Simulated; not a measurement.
# Charge state +1 of H_N in GaN (P6_3mc)

Aim: the structure, spin and electronic states of H_N in GaN (P6_3mc) with charge +1. The model is a cell of 72 host atoms with 1 N taken out and 1 H put in.

Calculated with an electronic-structure code; plane-wave PAW DFT, r2SCAN; relaxation and single points of a defect supercell at fixed charge in a uniform background.

### Step 1. Set-up

The cell holds 72 atoms: 36 Ga, 35 N and 1 H. Cell: a = 9.550 Å, b = 9.550 Å, c = 10.368 Å, α = 90.0°, β = 90.0°, γ = 120.0°. It derives from GaN (space group P6_3mc). Nearest the centre at fractional (0.556, 0.444, 0.438): H35 at 0.00 Å, Ga26 at 1.95 Å, Ga58 at 1.95 Å, Ga34 at 1.95 Å, Ga33 at 1.95 Å, N28 at 3.18 Å, N32 at 3.18 Å, N60 at 3.18 Å. The cell carries charge +1.

Structure file:

```xyz
72
Lattice="9.5498 0.0000 0.0000 -4.7749 8.2704 0.0000 0.0000 0.0000 10.3677" Properties=species:S:1:pos:R:3 pbc="T T T"
Ga    1.5916    0.9189    2.5873
Ga    0.0000    1.8379    5.1792
N     1.5916    0.9189    4.5405
N     0.0000    1.8379    1.9486
Ga    1.5916    0.9189    7.7711
Ga    0.0000    1.8379   10.3630
N     1.5916    0.9189    9.7243
N     0.0000    1.8379    7.1324
Ga    0.0000    3.6757    2.5873
Ga   -1.5916    4.5947    5.1792
N     0.0000    3.6757    4.5405
N    -1.5916    4.5947    1.9486
Ga    0.0000    3.6757    7.7711
Ga   -1.5916    4.5947   10.3630
N     0.0000    3.6757    9.7243
N    -1.5916    4.5947    7.1324
Ga   -1.5916    6.4325    2.5873
Ga   -3.1833    7.3515    5.1792
N    -1.5916    6.4325    4.5405
N    -3.1833    7.3515    1.9486
Ga   -1.5916    6.4325    7.7711
Ga   -3.1833    7.3515   10.3630
N    -1.5916    6.4325    9.7243
N    -3.1833    7.3515    7.1324
Ga    4.7749    0.9189    2.5873
Ga    3.1833    1.8379    5.1792
N     4.7749    0.9189    4.5405
N     3.1833    1.8379    1.9486
Ga    4.7749    0.9189    7.7711
Ga    3.1833    1.8379   10.3630
N     4.7749    0.9189    9.7243
N     3.1833    1.8379    7.1324
Ga    3.1833    3.6757    2.5873
Ga    1.5916    4.5947    5.1792
H     3.1833    3.6757    4.5405
N     1.5916    4.5947    1.9486
Ga    3.1833    3.6757    7.7711
Ga    1.5916    4.5947   10.3630
N     3.1833    3.6757    9.7243
N     1.5916    4.5947    7.1324
Ga    1.5916    6.4325    2.5873
Ga    0.0000    7.3515    5.1792
N     1.5916    6.4325    4.5405
N     0.0000    7.3515    1.9486
Ga    1.5916    6.4325    7.7711
Ga    0.0000    7.3515   10.3630
N     1.5916    6.4325    9.7243
N     0.0000    7.3515    7.1324
Ga    7.9582    0.9189    2.5873
Ga    6.3665    1.8379    5.1792
N     7.9582    0.9189    4.5405
N     6.3665    1.8379    1.9486
Ga    7.9582    0.9189    7.7711
Ga    6.3665    1.8379   10.3630
N     7.9582    0.9189    9.7243
N     6.3665    1.8379    7.1324
Ga    6.3665    3.6757    2.5873
Ga    4.7749    4.5947    5.1792
N     6.3665    3.6757    4.5405
N     4.7749    4.5947    1.9486
Ga    6.3665    3.6757    7.7711
Ga    4.7749    4.5947   10.3630
N     6.3665    3.6757    9.7243
N     4.7749    4.5947    7.1324
Ga    4.7749    6.4325    2.5873
Ga    3.1833    7.3515    5.1792
N     4.7749    6.4325    4.5405
N     3.1833    7.3515    1.9486
Ga    4.7749    6.4325    7.7711
Ga    3.1833    7.3515   10.3630
N     4.7749    6.4325    9.7243
N     3.1833    7.3515    7.1324
```

The host's dielectric constants go in as inputs: (5.83, 5.83, 6.02) for the electrons alone, (10.10, 10.10, 11.19) with the ions, computed on the host (DFPT, PBEsol, on the r2SCAN cell), and a cell off the functional's own equilibrium shifts the ionic part.

The cell's shortest repeat is 9.5 Å.

The total moment is held at 1 μB.

### Step 2. Relaxing the atoms, r2SCAN

Random displacements of about 0.05 Å break the site symmetry at the start, so that the relaxation can reach a distorted minimum if there is one. Forces are taken at one point at (¼, ¼, ¼). The cell holds 1 electron fewer than the neutral one, with a uniform background that keeps it neutral on the whole. The electron count is odd, so at least one spin is unpaired; this run locks the moment at 1 μB.

qp1_M1.relax/input.yaml

```yaml
crystal:
  lattice:
    - [3.18327254, 0.0, 0.0]
    - [-1.59163627, 2.75679489, 0.0]
    - [0.0, 0.0, 5.18383161]
  atoms:
    - { symbol: Ga, position: [0.66666667, 0.33333333, 0.49910624] }
    - { symbol: Ga, position: [0.33333333, 0.66666667, 0.99910624] }
    - { symbol: "N", position: [0.66666667, 0.33333333, 0.87589376] }
    - { symbol: "N", position: [0.33333333, 0.66666667, 0.37589376] }
  supercell: [3, 3, 2]
  defects: [{ substitution: { at: 34, symbol: H } }]
total_charge: 1
basis:
  ecutwfc: 500
  xc_grid: 2
hamiltonian:
  xc: r2scan
  pseudopotentials: { kind: paw, paw: { folder: soft_1 } }
kpoints:
  mp_grid: { grid: [1, 1, 1], shift: [0.25, 0.25, 0.25] }
magnetization:
  spin_polarized: true
  initial_magnetization: 1
  spin_locking: { lock_magnetization: hard }
scf:
  occupations: { method: fixed }
  max_iter: 80
output:
  forces: true
  charged_corrections: { epsilon: [5.83, 5.83, 6.02], static_epsilon: [10.1, 10.1, 11.19] }
relax:
  f_tol: 0.02
  max_steps: 80
  random_displacement: { amplitude: 0.05, seed: 1448 }
checkpoint:
  write: "../qp1_M1.relax.run"
  compress: false
  write_wavefunctions: true
  write_every: 100000
```

The run is started by

```sh
$ dft run input.yaml --threads 4 --pin off --max-ram 15073MiB --backend cpu --events-out ev --progress --plain --runs-dir out
```

Numbers of over 12 decimals in the logs are rounded to 6 here.

The log of the run:

```text
[... repeated set-up lines and file paths are left out, and long positions are rounded to six places ...]
Warning: This run holds its total moment fixed (magnetization.spin_locking.lock_magnetization: hard) and mixes its density by anderson or broyden (scf.mixing.algorithm, typed or taken by auto). [...]
Engine: dft, aarch64-unknown-linux-gnu
Pseudopotentials: kind: paw
Pseudopotential: Ga, paw, valence charge 13, recommended cutoff 500 eV (meta_gga), soft_1/Ga.paw
Pseudopotential: N, paw, valence charge 5, recommended cutoff 500 eV (meta_gga), soft_1/N.paw
Pseudopotential: H, paw, valence charge 1, recommended cutoff 500 eV (meta_gga), soft_1/H.paw
Functional definition: r2SCAN
  parameter k0 = 0.174
  parameter k1 = 0.065
  parameter a1 = 4.9479
  exchange = r2scan_x(k0 = k0, k1 = k1, a1 = a1)
  correlation = r2scan_c
Crystal: 72 atoms, lattice volume = 818.845 Å³
Basis set: ecut = 500 eV, 20899 PW (Γ), exchange–correlation on 144×144×160 points (8 copies of the dense FFT grid, shifted against one another)
Bands: 394, of which v1, the nominal top of the filled ones, is band 322 counted from 1 (321 counted from 0)
Symmetry: 1 space group operations
k-points: 1
Non-local potential: Ga, projectors of the file, l = 0: 2, l = 1: 2, l = 2: 3, l = 3: 1
Non-local potential: N, projectors of the file, l = 0: 2, l = 1: 2, l = 2: 1
Non-local potential: H, projectors of the file, l = 0: 2, l = 1: 1
PAW form: soft (Blöchl's): semilocal exchange-correlation on the pseudo side does not see the compensation charge
PAW frozen core: Ga, regenerated for the run's functional (the file was generated under x = pbe(κ = 0.804, μ = 0.219515), c = pbe(β = 0.066725))
PAW frozen core: N, regenerated for the run's functional (the file was generated under x = pbe(κ = 0.804, μ = 0.219515), c = pbe(β = 0.066725))
PAW one-centre angular grid: Ga, 590 points (default); XC on 160 Gauss nodes
PAW one-centre angular grid: N, 302 points (default); XC on 160 Gauss nodes
PAW one-centre angular grid: H, 302 points (default); XC on 160 Gauss nodes
Initial density: superposition of atomic densities (chi_scale 0.1, normalization cell, long waves kept (reshape's long-wave potential 0.27 eV rms))
Starting moments: Σ|m| = 1 μB on 72 of 72 sites
Initial wavefunctions: pseudopotential atomic-orbital guess
Functional: x = r2scan, c = r2scan; τ floored in thin density (d = 2e-4 eV/Å³)
SCF iter   1: F=—  HF=-150005.054748 eV  |F-HF|=—  |Δ(HF+E_count)|=         —  Δρ=6.03e-2 (↑5.82e-2 ↓6.03e-2)  dr2=8.87e1  dr2_τ=2.44e0  dr2_m=6.93e-2  M=1.000 μB ∫|m|=1.068 μB  β_m=1.20  ethr=3.10e-3  ⟨swp⟩=4.0  Hψ=2059  notcnv=0  defer=136
preconditioner: auto → Resta (q_TF=auto, 2.621 Å⁻¹)  ε∞=4.4  [insulator: Δε(μ)=0.236 eV  Ē_g=17.972 eV  n_scr=236 (ndim 8)  ℏωp=32.9 eV  f_vac=0.000  ε∞_Penn≈4.4]
spin=Collinear: Resta preconditioning applied to the charge; magnetization (m = ρ↑ − ρ↓) channel mixes plain (no charge-response kernel on spin).
SCF iter   2: F=—  HF=-149990.015709 eV  |F-HF|=—  |Δ(HF+E_count)|=    1.50e1  Δρ=3.78e-2 (↑3.78e-2 ↓3.75e-2)  dr2=3.17e1  dr2_τ=1.28e-1  dr2_m=2.60e-3  M=1.000 μB ∫|m|=1.206 μB  β_m=1.20  ethr=3.10e-3  ⟨swp⟩=2.0  Hψ=1495  notcnv=0  defer=140  κ⁻¹=1.0e0(r=1)
SCF iter   3: F=—  HF=-149987.162227 eV  |F-HF|=—  |Δ(HF+E_count)|=    2.85e0  Δρ=1.72e-2 (↑1.67e-2 ↓1.72e-2)  dr2=5.25e0  dr2_τ=2.93e-2  dr2_m=2.59e-3  M=1.000 μB ∫|m|=1.207 μB  β_m=1.20  ethr=3.10e-3  ⟨swp⟩=2.0  Hψ=1175  notcnv=0  defer=137  κ⁻¹=7.5e-2(r=2)
SCF iter   4: F=—  HF=-149986.953608 eV  |F-HF|=—  |Δ(HF+E_count)|=   2.09e-1  Δρ=9.11e-3 (↑9.11e-3 ↓8.94e-3)  dr2=1.58e0  dr2_τ=1.42e-2  dr2_m=6.55e-4  M=1.000 μB ∫|m|=1.180 μB  β_m=1.20  ethr=8.16e-4  ⟨swp⟩=2.0  Hψ=764  notcnv=0  defer=141  κ⁻¹=1.1e-2(r=3)
SCF iter   5: F=—  HF=-149986.840012 eV  |F-HF|=—  |Δ(HF+E_count)|=   1.14e-1  Δρ=2.56e-3 (↑2.56e-3 ↓2.26e-3)  dr2=9.35e-2  dr2_τ=5.89e-4  dr2_m=8.75e-4  M=1.000 μB ∫|m|=1.165 μB  β_m=1.20  ethr=2.45e-4  ⟨swp⟩=2.0  Hψ=872  notcnv=0  defer=141  κ⁻¹=3.4e-4(r=4)
SCF iter   6: F=—  HF=-149986.884829 eV  |F-HF|=—  |Δ(HF+E_count)|=   4.48e-2  Δρ=1.84e-3 (↑1.66e-3 ↓1.84e-3)  dr2=4.64e-2  dr2_τ=2.38e-4  dr2_m=3.04e-4  M=1.000 μB ∫|m|=1.176 μB  β_m=1.20  ethr=1.45e-5  ⟨swp⟩=2.0  Hψ=972  notcnv=0  defer=141  κ⁻¹=3.1e-4(r=5)
SCF iter   7: F=—  HF=-149986.914029 eV  |F-HF|=—  |Δ(HF+E_count)|=   2.92e-2  Δρ=3.94e-4 (↑3.94e-4 ↓3.77e-4)  dr2=3.47e-3  dr2_τ=1.62e-5  dr2_m=8.60e-5  M=1.000 μB ∫|m|=1.182 μB  β_m=1.20  ethr=7.21e-6  ⟨swp⟩=2.0  Hψ=1297  notcnv=0  defer=141  κ⁻¹=2.9e-5(r=6)
SCF iter   8: F=—  HF=-149986.914710 eV  |F-HF|=—  |Δ(HF+E_count)|=   6.80e-4  Δρ=1.94e-4 (↑1.94e-4 ↓1.73e-4)  dr2=9.74e-4  dr2_τ=5.72e-6  dr2_m=7.58e-6  M=1.000 μB ∫|m|=1.172 μB  β_m=1.20  ethr=5.39e-7  ⟨swp⟩=2.0  Hψ=1334  notcnv=0  defer=141  κ⁻¹=1.2e-5(r=7)
SCF iter   9: F=—  HF=-149986.915286 eV  |F-HF|=—  |Δ(HF+E_count)|=   5.77e-4  Δρ=9.93e-5 (↑9.42e-5 ↓9.93e-5)  dr2=2.57e-4  dr2_τ=1.33e-6  dr2_m=1.38e-6  M=1.000 μB ∫|m|=1.172 μB  β_m=1.20  ethr=1.51e-7  ⟨swp⟩=2.0  Hψ=1262  notcnv=0  defer=141  κ⁻¹=2.3e-6(r=8)
SCF iter  10: F=—  HF=-149986.915548 eV  |F-HF|=—  |Δ(HF+E_count)|=   2.62e-4  Δρ=5.15e-5 (↑4.57e-5 ↓5.15e-5)  dr2=4.16e-5  dr2_τ=3.32e-7  dr2_m=2.51e-6  M=1.000 μB ∫|m|=1.173 μB  β_m=1.20  ethr=3.99e-8  ⟨swp⟩=2.0  Hψ=1297  notcnv=0  defer=141  κ⁻¹=1.7e-6(r=8)
SCF iter  11: F=—  HF=-149986.915609 eV  |F-HF|=—  |Δ(HF+E_count)|=   6.06e-5  Δρ=3.64e-5 (↑3.64e-5 ↓3.06e-5)  dr2=2.12e-5  dr2_τ=1.36e-7  dr2_m=1.03e-6  M=1.000 μB ∫|m|=1.173 μB  β_m=1.20  ethr=1.56e-9  ⟨swp⟩=4.0  Hψ=2190  notcnv=0  κ⁻¹=2.2e-6(r=8)
SCF iter  12: F=—  HF=-149986.915611 eV  |F-HF|=—  |Δ(HF+E_count)|=   2.10e-6  Δρ=2.89e-5 (↑2.89e-5 ↓2.57e-5)  dr2=1.38e-5  dr2_τ=9.06e-8  dr2_m=2.27e-7  M=1.000 μB ∫|m|=1.173 μB  β_m=1.20  ethr=3.30e-9  ⟨swp⟩=2.5  Hψ=1299  notcnv=0  defer=141  κ⁻¹=7.0e-7(r=8)
SCF iter  13: F=-149986.915632 eV  HF=-149986.915626 eV  |F-HF|=6.65e-6  |Δ(HF+E_count)|=   1.50e-5  Δρ=1.58e-5 (↑1.55e-5 ↓1.58e-5)  dr2=3.36e-6  dr2_τ=3.25e-8  dr2_m=6.16e-8  M=1.000 μB ∫|m|=1.173 μB  ethr=1.56e-9  ⟨swp⟩=4.0  Hψ=2084  notcnv=0
SCF 1 converged in 13 iterations: F = -149986.915632 eV  dr2 = 3.36e-6
  greatest PAW one-centre occupation: 0.994 electrons in one spin orbital (limit 2), on the Ga atom at site 17 (counted from 0), in its partial waves of l = 2
relax step   1: F+E_penalty+E_count = -149986.91563248 eV  Δ(F+E_penalty+E_count) = +0.000e0 eV  max|allowed force component| = 2.029e0 eV/Å  Δτ_max = 0.0000 Å  (13 SCF iters, dr2 threshold 1.00e-5 eV, accepted)
[...]
SCF iter   5: F=—  HF=-149989.384207 eV  |F-HF|=—  |Δ(HF+E_count)|=   2.62e-5  Δρ=3.40e-5 (↑3.40e-5 ↓3.00e-5)  dr2=3.21e-5  dr2_τ=6.33e-8  dr2_m=2.15e-7  M=1.000 μB ∫|m|=1.128 μB  β_m=1.20  ethr=1.57e-8  ⟨swp⟩=2.0  Hψ=1251  notcnv=0  defer=133  κ⁻¹=1.8e-3(r=4)
SCF iter   6: F=—  HF=-149989.384711 eV  |F-HF|=—  |Δ(HF+E_count)|=   5.05e-4  Δρ=1.70e-5 (↑1.50e-5 ↓1.70e-5)  dr2=7.17e-6  dr2_τ=2.79e-8  dr2_m=2.07e-7  M=1.000 μB ∫|m|=1.128 μB  β_m=1.20  ethr=4.99e-9  ⟨swp⟩=2.0  Hψ=1223  notcnv=0  defer=133  κ⁻¹=9.3e-4(r=5)
SCF iter   7: F=—  HF=-149989.384712 eV  |F-HF|=—  |Δ(HF+E_count)|=   4.75e-7  Δρ=6.33e-6 (↑6.33e-6 ↓5.71e-6)  dr2=1.11e-6  dr2_τ=5.99e-9  dr2_m=1.70e-8  M=1.000 μB ∫|m|=1.128 μB  β_m=1.20  ethr=1.12e-9  ⟨swp⟩=2.0  Hψ=1251  notcnv=0  defer=133  κ⁻¹=1.6e-4(r=6)
SCF iter   8: F=—  HF=-149989.384712 eV  |F-HF|=—  |Δ(HF+E_count)|=   4.20e-7  Δρ=3.25e-6 (↑3.25e-6 ↓3.25e-6)  dr2=3.16e-7  dr2_τ=1.49e-9  dr2_m=2.03e-9  M=1.000 μB ∫|m|=1.128 μB  β_m=1.20  ethr=1.72e-10  ⟨swp⟩=2.0  Hψ=1286  notcnv=0  defer=133  κ⁻¹=3.7e-5(r=7)
SCF iter   9: F=—  HF=-149989.384713 eV  |F-HF|=—  |Δ(HF+E_count)|=   3.63e-7  Δρ=2.01e-6 (↑1.83e-6 ↓2.01e-6)  dr2=8.49e-8  dr2_τ=4.54e-10  dr2_m=9.96e-10  M=1.000 μB ∫|m|=1.128 μB  β_m=1.20  ethr=1.56e-11  ⟨swp⟩=3.5  Hψ=2083  notcnv=0  κ⁻¹=6.4e-6(r=8)
SCF iter  10: F=-149989.384713 eV  HF=-149989.384713 eV  |F-HF|=1.83e-8  |Δ(HF+E_count)|=   1.19e-7  Δρ=1.01e-6 (↑1.01e-6 ↓9.86e-7)  dr2=2.42e-8  dr2_τ=1.21e-10  dr2_m=1.72e-10  M=1.000 μB ∫|m|=1.128 μB  ethr=1.32e-11  ⟨swp⟩=3.5  Hψ=2080  notcnv=0
SCF 11 converged in 10 iterations: F = -149989.384713 eV  dr2 = 2.42e-8
relax step  11: F+E_penalty+E_count = -149989.38471274 eV  Δ(F+E_penalty+E_count) = -2.461e-3 eV  max|allowed force component| = 1.816e-2 eV/Å  Δτ_max = 0.0340 Å  (10 SCF iters, accepted)
NSCF: frozen V_eff on 1 k-points
the band table was solved once a step of the walk had ended and its energy, with any forces and stress, was formed, with the checks that follow a solve (2963 applications of the Hamiltonian). They found nothing against the state; [...]
iter 1 solved again at ethr=3.75e-12 eV; its pass at ethr=3.10e-3 eV (dr2=2.41e-8 eV) is discarded
SCF iter   1: F=—  HF=-149989.384713 eV  |F-HF|=—  |Δ(HF+E_count)|=         —  Δρ=1.00e-6 (↑1.00e-6 ↓9.86e-7)  dr2=2.42e-8  dr2_τ=1.21e-10  dr2_m=1.72e-10  M=1.000 μB ∫|m|=1.128 μB  β_m=1.20  ethr=3.75e-12  ⟨swp⟩=2.5  Hψ=2733  notcnv=0
SCF iter   2: F=-149989.384713 eV  HF=-149989.384713 eV  |F-HF|=1.13e-8  |Δ(HF+E_count)|=   1.04e-8  Δρ=7.70e-7 (↑7.69e-7 ↓7.70e-7)  dr2=1.45e-8  dr2_τ=6.14e-11  dr2_m=1.06e-11  M=1.000 μB ∫|m|=1.128 μB  ethr=3.75e-12  ⟨swp⟩=2.5  Hψ=1440  notcnv=0
SCF 12 converged in 2 iterations: F = -149989.384713 eV  dr2 = 1.45e-8
NSCF: frozen V_eff on 1 k-points
the band table was solved once a step of the walk had ended and its energy, with any forces and stress, was formed, with the checks that follow a solve (2217 applications of the Hamiltonian). They found nothing against the state; [...]
SCF converged after 2 iterations
Stability not checked: this state was not tested for a lower state beside it, because the mixer in use, unlike msr1, does not test its closes by its own steps (another_mixer; see scf.mixing.algorithm and scf.lower_state_search)
Magnetization: 1.0000 μB (322.0000 up, 321.0000 down)
Absolute magnetization: 1.1290 μB (∫|ρ↑−ρ↓|, with the PAW one-centre terms)
Spin contamination: 0.0042 ħ² per cell (⟨S²⟩ above its minimum at these occupations)
Per-site moments (μB) at R_I (Å): [(-0.000239669, 0.798929), (-2.455520243885843e-6, 0.801244), (0.00628541, 0.784811), [... 69 left out ...]
Free energy (F): -149989.384713 eV
Harris-Foulkes:  -149989.384713 eV  (|F-HF|=1.13e-8)
Internal energy: -149989.384713 eV  (E = F + TS)
E sigma→0 (E₀):  -149989.384713 eV
Fermi energy:    10.825869 (↑ 10.825869, ↓ 9.030494) eV
--- Per-component energies (eV) ---
  E_band       = -610.463058
  E_kinetic    = 8527.637446
  E_local      = -51314.908505  (includes V_loc(G=0)·N_el)
  E_nonlocal   = -1948.103758
  E_hartree    = 32528.195978
  E_xc         = -4111.984291
  E_vxc        = -4957.429599  (∫ρ·V_xc dr)
  E_paw        = -76954.786049  (= ΣΔE_a)
  E_vpaw       = -16243.949865  (= ΣTr[D̂ρ^β])
  E_aug_tail   = 0.000793  (compensation charges beyond the density's cutoff)
  E_vtau       = 269.898134  (kinetic-family band-sum trace: ∫τ·v_τ [+ j·A + Jᵃ·Aᵃ] dr)
  E_ewald      = -56690.891207
  E_core_change = -24.545120  (= ΣΔE_core)
  E_smearing   = -0.000000  (= −TS)
  E_closure    = 0.000000  (closes the sum)
  E_deformation_potential = 17.997331  (in the stress; not in F)
  Σ components = -149989.384713   (vs F -149989.384713, Δ=0.00e0)
--- Forces (eV/Å), atoms counted from 1 ---
  atom   1  Ga    -0.00348752    -0.00625092     0.00026108
  atom   2  Ga     0.00054288    -0.00640039     0.00159540
  [... 23 atoms left out ...]
  atom  26  Ga     0.00098396    -0.01402734     0.00756495
  [... 1 atom left out ...]
  atom  28  N      0.00395413     0.00426623    -0.00595570
  [... 3 atoms left out ...]
  atom  32  N      0.00198549    -0.00194692     0.00729224
  atom  33  Ga     0.00255420     0.00328639    -0.01813785
  atom  34  Ga    -0.01418724     0.01316812     0.00890741
  atom  35  H      0.00170868     0.01139271     0.00149908
  atom  36  N      0.00225809     0.00165749    -0.00178217
  [... 21 atoms left out ...]
  atom  58  Ga     0.01167898     0.01468830     0.00433913
  [... 1 atom left out ...]
  atom  60  N     -0.00430412    -0.00389958     0.00307164
  [... 3 atoms left out ...]
  atom  64  N     -0.00162118     0.00170873    -0.00089173
  [... 8 atoms left out ...]
  max |Σ_I F_I| component: 4.90e-3 eV/Å
--- Charged-cell corrections in eV (Makov–Payne, q = +1.000 e, ε = [10.100, 10.100, 11.190]) ---
  F (periodic)     = -149989.384713  (uncorrected; the corrections below are reported, never added to it)
  E_corr1          = +0.209877  (monopole, q²α_M/2ε̄L, of the cell on which ε is isotropic)
  F Makov-Payne    = -149989.174836  (F + E_corr1; no measured alignment; for a localised charge, not one spread in a band: unchecked)
  no potential alignment in this run, which stands beside a crystal: run the host's input off dft write-host-input, and read the two finished runs by dft place-levels (neither reads a slab, a wire or a sheet, whose cell leaves a vacuum)
--- Band table (eV) ---
  k-point 0 ↑: bands = ["-7.2177", "-7.0194", "-7.0027", "-6.9374", [... 386 left out ...] "18.4973", "18.6184", "18.7716", "18.8491"]
  k-point 0 ↓: bands = ["-7.2024", "-7.0037", "-6.9891", "-6.9197", [... 386 left out ...] "18.5213", "18.6527", "18.7944", "18.8728"]
--- Relaxed structure (11 steps of the walk, 9 accepted, 0 SCFs on fresh bases) ---
  F+E_penalty+E_count = -149989.38471274 eV   max|allowed force component| = 1.816e-2 eV/Å
  atoms:
    - { symbol: Ga, position: [0.219452, 0.108136, 0.248432] }
    - { symbol: Ga, position: [0.112945, 0.224967, 0.500673] }
    [... 23 atoms left out ...]
    - { symbol: Ga, position: [0.435579, 0.207373, 0.497454] }
    [... 1 atom left out ...]
    - { symbol: N, position: [0.440227, 0.213721, 0.183181] }
    [... 3 atoms left out ...]
    - { symbol: N, position: [0.446712, 0.226341, 0.683398] }
    - { symbol: Ga, position: [0.549736, 0.434805, 0.234410] }
    - { symbol: Ga, position: [0.450116, 0.570142, 0.507144] }
    - { symbol: H, position: [0.512289, 0.381833, 0.402062] }
    - { symbol: N, position: [0.445339, 0.554520, 0.189851] }
    [... 21 atoms left out ...]
    - { symbol: Ga, position: [0.784452, 0.569660, 0.507519] }
    [... 1 atom left out ...]
    - { symbol: N, position: [0.774752, 0.553815, 0.191156] }
    [... 3 atoms left out ...]
    - { symbol: N, position: [0.781483, 0.558936, 0.693367] }
    [... 8 atoms left out ...]
```

It took 12 min on 4 threads of Arm Neoverse V2, shared host; peak memory 4.9 GiB; 47 min of CPU time.

Relaxation path:

| step | energy less that of the first step (eV) | largest force component (eV/Å) |
| --- | --- | --- |
| 1 | 0.0000 | 2.0288 |
| 2 | -1.7116 | 1.0610 |
| 3 | -2.1914 | 0.4209 |
| 4 | -2.3237 | 0.5019 |
| 5 | -2.4094 | 0.2600 |
| 6 | -2.4371 | 0.2194 |
| 7 | -2.4562 | 0.1816 |
| 8 | -2.4666 | 0.0815 |
| 9 | -2.4565 | 0.1300 |
| 10 | -2.4641 | 0.1469 |
| 11 | -2.4691 | 0.0182 |

Relaxation steps 9, 10 were tried and not accepted.

The atoms that moved most (Å, from the sites as typed, ahead of the random displacement, the mean shift of all atoms taken out):

| atom | dx | dy | dz | length |
| --- | --- | --- | --- | --- |
| H35 | -0.114 | -0.520 | -0.373 | 0.650 |
| Ga33 | -0.009 | -0.082 | -0.158 | 0.179 |
| Ga34 | -0.015 | 0.118 | 0.077 | 0.142 |
| Ga58 | -0.003 | 0.114 | 0.081 | 0.140 |
| Ga26 | -0.013 | -0.125 | -0.023 | 0.128 |
| N28 | 0.001 | -0.073 | -0.051 | 0.089 |
| N11 | 0.057 | 0.030 | 0.021 | 0.068 |
| N59 | -0.052 | 0.035 | 0.022 | 0.066 |

The largest force component ends at 0.0182 eV/Å, within the tolerance of 0.02 eV/Å. The energy fell by 2.47 eV, counted from the randomly displaced start.

Neighbours of H35 at the end:

```csv
atom,distance (Å)
Ga26,1.752
Ga33,1.796
Ga34,2.417
Ga58,2.551
N28,2.664
N3,2.732
N27,2.840
N36,3.004
```

[end of part 1 of 2]

[Logs are printed without paths, hosts, clocks, repeated set-up lines and the standing remarks that a program may print on its own settings, such as how far it seeks lower states.]

[Hosts, paths, dates, database ids (printed as entryN), source tags and the programs' standing remarks are cut or masked in the printed files.]

[A defect's name tells the site on which it was built; relaxed atoms can leave that site.]

[For some hosts the program warned that the k-mesh of the response run may be too coarse for force constants and the static dielectric constant; such warnings are not shown here.]
